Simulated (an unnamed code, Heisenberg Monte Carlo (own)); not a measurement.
**hypothetical YCo2Pb2: checking a spin model with pencil and paper**

The couplings of hypothetical YCo2Pb2 come from one DFT run. What ordering temperature do they give in mean field, and can the program's values be reproduced by hand?

Method: PBE; plane-wave spin-polarised DFT, collinear, default PAW files, exchange couplings from one run's states, in the unnamed code.

In doubt: couplings from runs with rigid moments are approximate, which bears on exchange couplings and what follows from them.

### Step 1. The starting structure

The structure is tetragonal, space group I4/mmm (No. 139). Conventional cell: a = 4.431 Å, b = 4.431 Å, c = 10.921 Å, α = 90.00°, β = 90.00°, γ = 90.00°. Nearest to Y lie 8 Pb at 3.46 Å and 8 Co at 3.52 Å. Nearest to Co lie 4 Pb at 2.55 Å and 4 Co at 3.13 Å and 4 Y at 3.52 Å. Nearest to Pb lie 4 Co at 2.55 Å and 1 Pb at 2.94 Å and 4 Y at 3.46 Å. Relaxed from a cell built as: invented: YCo2Ge2 (I4/mmm) with Pb for Ge. Farther neighbours are not listed.

### Step 2. The couplings

File input.yaml:

```yaml
crystal:
  lattice:
    - [-2.21564561, 2.21564561, 5.46074659]
    - [2.21564561, -2.21564561, 5.46074659]
    - [2.21564561, 2.21564561, -5.46074659]
  atoms:
    - { symbol: "Y", position: [0.0, 0.0, 0.0] }
    - { symbol: Co, position: [0.75, 0.25, 0.5], spin: 0.8 }
    - { symbol: Co, position: [0.25, 0.75, 0.5], spin: 0.8 }
    - { symbol: Pb, position: [0.63453727, 0.63453727, 0.0] }
    - { symbol: Pb, position: [0.36546273, 0.36546273, 0.0] }
magnetization:
  spin_polarized: true
kpoints:
  mp_grid: { grid: [14, 14, 14] }
  band_path:
    path:
      - [0.0, 0.0, 0.0]
      - [0.0, 0.0, 0.5]
      - [0.25, 0.25, 0.25]
      - [0.0, 0.5, 0.0]
      - [0.0, 0.0, 0.0]
      - [0.5, 0.5, -0.5]
      - [0.2911563219, 0.7088436781, -0.2911563219]
    npoints: 11
hamiltonian:
  xc: pbe
scf:
  occupations: { method: fermi_dirac, width: 0.1 }
  lower_state_search: "off"
output:
  write_bands: true
  eigenstates:
    nscf_kmesh: { grid: [16, 16, 16] }
    top_band: c55
    exchange_couplings: { magnetic: [{ species: Co }] }
checkpoint:
  read: ground.run
```

The run is started by

```
> dft run input.yaml --threads 2 --pin off --max-ram 5120MiB --backend cpu --events-out ev --progress --plain --runs-dir out
```

Numbers of over 12 decimals in the logs are rounded to 6 here.

The log of the run:

```text
[...]
k-point 0 ↑: bands = [... 33 lower, 11.9715, 11.9715, 12.0088, 12.0118, 12.7802, 14.8951, 15.0356, 15.0356, ... 4 higher]
  k-point 1 ↑: bands = [... 33 lower, 11.9660, 11.9700, 11.9921, 12.2164, 12.7253, 14.0453, 15.0485, 15.1579, ... 4 higher]
  k-point 2 ↑: bands = [... 33 lower, 11.9359, 11.9584, 11.9764, 12.3290, 12.6171, 13.3628, 15.1448, 15.4306, ... 4 higher]
  k-point 243 ↓: bands = [... 33 lower, 12.6842, 12.6842, 13.3579, 13.6785, 13.7556, 14.9261, 15.0466, 15.0466, ... 4 higher]
[key lines of the parts left out:]
SCF converged after 3 iterations
Magnetization: 1.5778 μB (37.2889 up, 35.7111 down)
Free energy (F): -37913.089358 eV
Fermi energy:    12.863661 eV
```

Run time: 9.9 min. Hardware: 2 threads of Arm Neoverse V2, shared host; peak memory 2.4 GiB; 20 min of CPU time.

No rotation is typed; constrained moments failed or did not fit here, and the run fell back to rigid ones.

This run about the ferromagnetic state, at rigid moments, gave the couplings below. The convention is E = −Σ J_ij e_i·e_j over ordered pairs of unit vectors, so every pair counts twice and J > 0 favours parallel moments. The Co atoms that carry the moments see the same couplings, so one of them stands for all; s is +1 for neighbours whose moment is parallel in this state and −1 for opposed ones.

| distance (Å) | neighbours z | s | J (meV) |
| --- | --- | --- | --- |
| 3.13 | 4 | +1 | 3.93 |
| 4.43 | 4 | +1 | -0.688 |
| 5.46 | 2 | +1 | 0.0532 |
| 6.27 | 4 | +1 | 1.59 |
| 6.30 | 8 | +1 | -0.0176 |
| 7.01 | 8 | +1 | -0.0869 |
| 7.03 | 4 | +1 | 0.519 |
| 7.03 | 4 | +1 | 0.143 |
| 8.31 | 8 | +1 | -0.0225 |
| 8.86 | 4 | +1 | 0.0362 |
| 8.88 | 16 | +1 | -0.0738 |
| 9.40 | 4 | +1 | 0.254 |
| 9.91 | 8 | +1 | -0.0623 |

Shells beyond 9.91 Å are left out: from this cut on the running sum stays, over the next shells, within 2.5 % of the sum out to 11.4 Å, so closeness to the program's value is partly built in; the exercise shows the formula.

### Step 3. Mean-field temperature

Replace the neighbours of one spin by their thermal mean, ⟨e_j⟩ = s_j m ẑ. Since each pair enters the energy twice, the spin feels E = −h e_z with h = 2 J₀ m and J₀ = Σ z s J. A classical unit vector in this field has m = L(h/k_BT), and the Langevin function starts as L(x) ≈ x/3. A solution with m ≠ 0 first appears where 2 J₀/(3 k_BT) = 1.

| distance (Å) | z × s × J | term (meV) | running J₀ (meV) | 2 J₀/3k_B (K) |
| --- | --- | --- | --- | --- |
| 3.13 | 4 × (+1) × (3.93) | 15.7 | 15.7 | 122 |
| 4.43 | 4 × (+1) × (-0.688) | -2.75 | 13.0 | 100 |
| 5.46 | 2 × (+1) × (0.0532) | 0.106 | 13.1 | 101 |
| 6.27 | 4 × (+1) × (1.59) | 6.36 | 19.4 | 150 |
| 6.30 | 8 × (+1) × (-0.0176) | -0.141 | 19.3 | 149 |
| 7.01 | 8 × (+1) × (-0.0869) | -0.695 | 18.6 | 144 |
| 7.03 | 4 × (+1) × (0.519) | 2.08 | 20.7 | 160 |
| 7.03 | 4 × (+1) × (0.143) | 0.572 | 21.2 | 164 |
| 8.31 | 8 × (+1) × (-0.0225) | -0.18 | 21.1 | 163 |
| 8.86 | 4 × (+1) × (0.0362) | 0.145 | 21.2 | 164 |
| 8.88 | 16 × (+1) × (-0.0738) | -1.18 | 20.0 | 155 |
| 9.40 | 4 × (+1) × (0.254) | 1.02 | 21.0 | 163 |
| 9.91 | 8 × (+1) × (-0.0623) | -0.498 | 20.5 | 159 |

With k_B = 0.08617 meV/K: T = 2 × 20.55 / (3 × 0.08617) = 159 K. The program, summing all shells, gives 161 K.

### Step 4. Summary of results

| Item | Value |
| --- | --- |
| J₀ from the table | 20.5 meV |
| mean-field temperature by hand | 159 K |
| mean-field temperature of the program | 161 K |

**Reading.** The table gives J₀ = 20.5 meV and a mean-field temperature of 159 K, 1.0 % from the program's value. Summed by distance, the neighbours at 3.13 Å support the order most, with 15.7 meV. The negative terms, 6 of 13, work against the order and lower J₀ by 5.45 meV together. Fluctuations lower the estimate: 108 K by Tyablikov, 109 K by Monte Carlo (own code), smoothed heat-capacity peak and 121 K by its susceptibility peak, against 161 K in mean field.

What this leaves open: This exercise is set only for crystals whose listed pairs give the program's mean-field value within 4 %, so that agreement is no test of the method. Temperatures are for classical spins of fixed length. Couplings at rigid moments can miss size and sign. The program's own search for lower states was off in the run that this rests on. The compound is invented; its stability against other structures was not tested.

[Logs and program files are shortened in this print: banners, set-up blocks, solver, clock and traceback lines can be left out without a mark of their own.]

[Logs are printed without paths, hosts, clocks, repeated set-up lines and the standing remarks that a program may print on its own settings, such as how far it seeks lower states.]

[Hosts, paths, dates, database ids (printed as entryN), source tags and the programs' standing remarks are cut or masked in the printed files.]

[Where a cell is said to come from a database of computed structures, the database is the Materials Project.]
